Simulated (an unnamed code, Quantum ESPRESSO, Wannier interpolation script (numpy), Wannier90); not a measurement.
# Spin Hall response of Cr

Aim: the intrinsic spin Hall conductivity of Cr and its change with filling.

Program: the unnamed code. Level of theory: PBE, plane waves, spinors with spin–orbit coupling; Wannier interpolation. Results are calculated unless marked as measured.

Report form: the programs' logs are mostly left out.

**1. The structure**

It takes space group Im-3m (No. 229, cubic). The conventional cell has a = 2.884 Å, b = 2.884 Å, c = 2.884 Å, α = 90.00°, β = 90.00°, γ = 90.00°. Nearest to Cr lie 8 Cr at 2.50 Å.

As a file:

```cif
data_structure
_symmetry_space_group_name_H-M 'P 1'
_symmetry_Int_Tables_number 1
_cell_length_a 2.4975
_cell_length_b 2.4975
_cell_length_c 2.4975
_cell_angle_alpha 109.471
_cell_angle_beta 109.471
_cell_angle_gamma 109.471
_cell_volume 11.99
loop_
_atom_site_label
_atom_site_type_symbol
_atom_site_fract_x
_atom_site_fract_y
_atom_site_fract_z
_atom_site_occupancy
Cr1 Cr 0.00000 0.00000 0.00000 1
```

The cell is taken from the Crystallography Open Database. 

**2. SCF on spinors**

Anomalous and spin Hall currents need spin–orbit coupling here, so the states are spinors from the start. The run fixes the density and the energy scale for the windows of the Wannier step. With the coupling on, the direction of the moments lowers the symmetry and decides which components may be finite. A path through the zone is solved too, as a test for the model.

Starting order: parallel moments, majority spin along (0.00, 0.00, 1.00).

The input, input.yaml:

```yaml
crystal:
  lattice:
    - [-1.44195, 1.44195, 1.44195]
    - [1.44195, -1.44195, 1.44195]
    - [1.44195, 1.44195, -1.44195]
  atoms:
    - { symbol: Cr, position: [0.0, 0.0, 0.0], spin: 2.5, spin_axis: [0.0, 0.0, 1.0] }
kpoints:
  mp_grid: { grid: [10, 10, 10] }
  band_path:
    path:
      - [0.0, 0.0, 0.0]
      - [0.5, -0.5, 0.5]
      - [0.0, 0.0, 0.5]
      - [0.0, 0.0, 0.0]
      - [0.25, 0.25, 0.25]
      - [0.5, -0.5, 0.5]
    npoints: 15
scf:
  occupations: { method: fermi_dirac, width: 0.05 }
  n_extra_bands: 14
  max_iter: 120
hamiltonian:
  xc: pbe
  pseudopotentials: { kind: nc_fr }
magnetization:
  noncollinear: true
  spin_orbit: true
basis:
  ecutwfc: 1020.0
output:
  write_bands: true
  eigenvalues: true
checkpoint:
  write: ck
```

Command:

```console
$ dft run input.yaml --threads 2 --pin off --max-ram 6144MiB --backend cpu --events-out ev --progress --plain --runs-dir out
```

Run time: 22 s. Hardware: 2 threads of Arm Neoverse V2, shared host; peak memory 0.4 GiB; 43 s of CPU time.

Numbers from this step:

- Fermi energy: 18.87 eV
- magnetization: 0 μB

The spin moment about the atom, smooth weight 0.5 Å wide vanishes on all atoms.

The moments are lost.

The cutoff lies under the one recommended for these potentials, to save time; total energies need not be converged at it.

**3. Wannier functions**

The dense sums are done on a tight-binding model made from this coarse mesh. The frozen window covers the Fermi energy, where the model has to be best; the outer window reaches high to give the trial orbitals states to project on.

Trial orbitals: Cr 4s, Cr 4p and Cr 3d (18 spinor functions). The windows are counted from the Fermi energy of the run before: outer to 47.5 eV above it, frozen to 3.0 eV.

input.yaml, the sections that differ from step 2:

```yaml
kpoints:
  mp_grid: { grid: [10, 10, 10] }
checkpoint:
  read: ck
  post_process_only: true
output:
  wannier:
    kmesh: [7, 7, 7]
    projections:
      - { species: Cr, l: s, shell: 4 }
      - { species: Cr, l: p, shell: 4 }
      - { species: Cr, l: d, shell: 3 }
    seedname: w
    disentanglement: { window: [10.87, 66.35], frozen_window: [10.87, 21.87] }
# crystal, scf, hamiltonian, magnetization, basis: as in step 2
```

It took 39 s on 2 threads; peak memory 1.2 GiB; 72 s of CPU time.

The run warns that some states missed the solver's threshold; the test on the path below shows whether that reached the model.

The run wrote the overlaps, projections and energies for the next step.

**4. Sums over the zone**

The spin Berry curvature peaks sharply where spin–orbit coupling splits states near the Fermi energy, so the sum is repeated on finer meshes, and a temperature smooths the occupation step.

A script picks the subspace from the projections, lowers the spread by a short descent, and takes spin and orbital operators from the orthonormalised projections. Pairs of states closer than 0.02 eV are damped in the spin and orbital sums (the key broadening serves the optics alone). Meshes are rounded to multiples of the Wannier mesh, and the results are averaged over the point group, which imposes its zeros and equalities. The tops of the windows are set anew from the energies on the Wannier mesh. Vectors are given as (σ_yz, σ_zx, σ_xy). The axis is that of the majority spin, which the programs print as a positive magnetization (up less down electrons); the magnetic moment of electrons points against their spin, so papers that count along it give the other sign.

The input, berry.in:

```
seed = w
model = projections
fermi_energy = 18.86644
temperature = 300
threads = 2
electrons = 6
meshes = 42 42 42  84 84 84  126 126 126
reduce_mesh = true
outer_window = 10.87 64.75
frozen_window = 10.87 21.87
subspace_iterations = 15
spread_steps = 150
start = atomic
broadening = 0.1
bands_file = bands.tsv
path = 0 0 0  0.5 -0.5 0.5  -0 0 0.5  0 0 0  0.25 0.25 0.25  0.5 -0.5 0.5
check_window = 1.5
```

Command:

```console
$ python berry.py berry.in
```

The job ended after 49 s (2 threads; peak memory 0.63 GiB).

Counting electrons on the dense mesh moves the Fermi energy by -37 meV from the typed one; the mesh and smearing of the self-consistent run and the miss of the model all enter. All sums of the script use the moved value.

The model follows the run's bands within 1.5 eV of the Fermi energy to 7.1 meV r.m.s. and 37 meV at worst, inside the 50 and 400 meV that were set as limits.

Wannier model against the run's bands. The electronic bands at the labelled points (eV, zero at the Fermi level of the self-consistent run; # counts the bands kept):

| point | #3 | #4 | #5 | #6 | #7 | #8 | #9 | #10 |
| --- | --- | --- | --- | --- | --- | --- | --- | --- |
| Γ | -0.93 | -0.93 | -0.93 | -0.93 | -0.88 | -0.88 | 1.06 | 1.06 |
| 0.53 of the way | -2.02 | -2.02 | -0.31 | -0.31 | -0.27 | -0.27 | 0.79 | 0.79 |
| H | -4.16 | -4.16 | 2.30 | 2.30 | 2.30 | 2.30 | 2.37 | 2.37 |
| 0.47 of the way | -2.93 | -2.93 | -0.29 | -0.29 | 0.42 | 0.42 | 2.49 | 2.49 |
| N | -2.39 | -2.39 | 0.89 | 0.89 | 1.06 | 1.06 | 1.38 | 1.38 |
| 0.53 of the way | -1.62 | -1.62 | -1.23 | -1.23 | 0.50 | 0.50 | 0.74 | 0.74 |
| Γ | -0.93 | -0.93 | -0.93 | -0.93 | -0.88 | -0.88 | 1.06 | 1.06 |
| 0.53 of the way | -2.09 | -2.09 | -2.09 | -2.09 | 1.09 | 1.09 | 1.13 | 1.13 |
| P | -2.34 | -2.34 | -2.34 | -2.34 | 1.44 | 1.44 | 1.44 | 1.44 |
| 0.47 of the way | -2.47 | -2.47 | -2.24 | -2.24 | 1.37 | 1.37 | 1.40 | 1.40 |
| H | -4.16 | -4.16 | 2.30 | 2.30 | 2.30 | 2.30 | 2.37 | 2.37 |

The same for DFT:

```csv
point,#3,#4,#5,#6,#7,#8,#9,#10
Γ,-0.93,-0.93,-0.93,-0.93,-0.88,-0.88,1.06,1.06
H,-4.17,-4.17,2.31,2.31,2.31,2.31,2.38,2.38
N,-2.39,-2.39,0.91,0.91,1.06,1.06,1.40,1.40
Γ,-0.93,-0.93,-0.93,-0.93,-0.88,-0.88,1.06,1.06
P,-2.30,-2.30,-2.30,-2.30,1.45,1.45,1.45,1.45
H,-4.17,-4.17,2.31,2.31,2.31,2.31,2.38,2.38
```

On the meshes from coarse to fine the spin Hall component z:xy at 300 K reads -162, -160 and -160 (hbar/e) S/cm. The last step changes it by under 1 %, so at the Fermi energy the sum has settled for this model.

T = 300 K, mesh [126, 126, 126]. Spin Hall conductivity, z:xy = x:yz = y:zx against shift of the Fermi energy, zero at the neutral filling:

```csv
shift of the Fermi energy (eV),"spin Hall conductivity, z:xy = x:yz = y:zx ((hbar/e) S/cm)"
-1.50,-312
-1.35,-105
-1.20,-65.7
-1.05,-83.2
-0.95,-187
-0.80,-212
-0.65,-255
-0.50,-232
-0.35,-208
-0.20,-187
-0.05,-165
0.00,-160
0.05,-156
0.20,-145
0.35,-134
0.50,-124
0.65,-110
0.80,-101
0.95,44
1.05,196
1.20,363
1.35,147
1.50,73.2
```

**5. A variant**

One choice of the model is changed to see whether the results hang on it: a narrow outer window.

Changes to berry.in since step 4:

```diff
@@ -6,5 +6,4 @@
 electrons = 6
-meshes = 42 42 42  84 84 84  126 126 126
+meshes = 42 42 42  84 84 84
 reduce_mesh = true
-outer_window = 10.87 64.75
 frozen_window = 10.87 21.87
@@ -14,2 +13,3 @@
 broadening = 0.1
+outer_window = 10.87 42.57
 bands_file = bands.tsv
```

Command:

```console
$ python berry.py berry.in
```

It took 45 s on 2 threads; peak memory 0.63 GiB; 69 s of CPU time.

Read from the output:

| Item | Value |
| --- | --- |
| gauge-invariant spread | 17.67 Å² |
| miss along the path near the Fermi energy, r.m.s. | 0.08530 eV |
| miss along the path near the Fermi energy, largest | 0.6390 eV |
| total spread | 41.52 Å² |

The miss along the path goes from 7.1 to 85 meV r.m.s. That is beyond the limits, so its sums don't count.

**6. A variant**

One choice of the model is changed to see whether the results hang on it: no averaging over the point group.

Changes to berry.in since step 5:

```diff
@@ -6,4 +6,4 @@
 electrons = 6
-meshes = 42 42 42  84 84 84
-reduce_mesh = true
+meshes = 42 42 42
+outer_window = 10.87 64.75
 frozen_window = 10.87 21.87
@@ -13,3 +13,4 @@
 broadening = 0.1
-outer_window = 10.87 42.57
+symmetrise = false
+reduce_mesh = false
 bands_file = bands.tsv
```

Command:

```console
$ python berry.py berry.in
```

Wall time 33 s (2 threads); peak memory 0.63 GiB; 59 s of CPU time.

Numbers from this step:

```yaml
gauge_invariant_spread: 11.98 Å²
miss_along_the_path_near_the_fermi_energy_r_m_s: 0.007146 eV
miss_along_the_path_near_the_fermi_energy_largest: 0.03713 eV
total_spread: 19.36 Å²
```

On the same mesh the spin Hall value goes from -162 to -166 (hbar/e) S/cm, a change of 2.2 %, so on this mesh it hardly hangs on this choice.

**7. A check by hand**

The volume an atom is 11.99 Å³, and its cube root, d = 2.29 Å, serves as a length scale. One conductance quantum over that length gives (e²/h)/d = 3.874×10⁻⁵ S / 2.29×10⁻⁸ cm = 1692 S/cm. The computed -160 (ħ/e) × S/cm is -0.09 of that. For a sample with a resistivity of 50 μΩ cm (σ = 2×10⁴ S/cm, a value assumed for the example) the spin Hall angle, θ = (2e/ħ) σ_s/σ, would be 2 × -160/20000 = -1.6 %; authors who leave out the factor 2 quote half of that.

**8. What came out**

- state: non-magnetic
- spin Hall conductivity z:xy (spin:current,field) at 300 K: -160 (hbar/e) S/cm
- Wannier functions: 18, miss along the path 7.1 meV r.m.s. near the Fermi energy

**Reading.** The spin Hall conductivity z:xy is -160 (hbar/e) S/cm. Within ±1.0 eV this spin Hall component is largest in size, about -255, with the Fermi energy shifted by -0.65 eV, and it changes sign in that range; away from zero shift the mesh wasn't checked. Along the transition series the intrinsic spin Hall conductivity tends to be negative up to about seven s and d electrons an atom and positive beyond, following the sign of L·S. This crystal has 6, and its sign follows the trend. Only the intrinsic part is computed; wherever there are carriers, scattering adds side-jump and skew parts of either sign. The typed moments were lost or fell under 0.15 μB, so the values are those of a state taken as non-magnetic.

[Logs and program files are shortened in this print: banners, set-up blocks, solver, clock and traceback lines can be left out without a mark of their own.]

[Logs are printed without paths, hosts, clocks, repeated set-up lines and the standing remarks that a program may print on its own settings, such as how far it seeks lower states.]

[Hosts, paths, dates, database ids (printed as entryN), source tags and the programs' standing remarks are cut or masked in the printed files.]

[Where a cell is said to come from a database of computed structures, the database is the Materials Project.]

[Lattice constants of own cells that a recipe calls measured were typed without a cited source.]

[This study's Quantum ESPRESSO runs used version 7.5.]
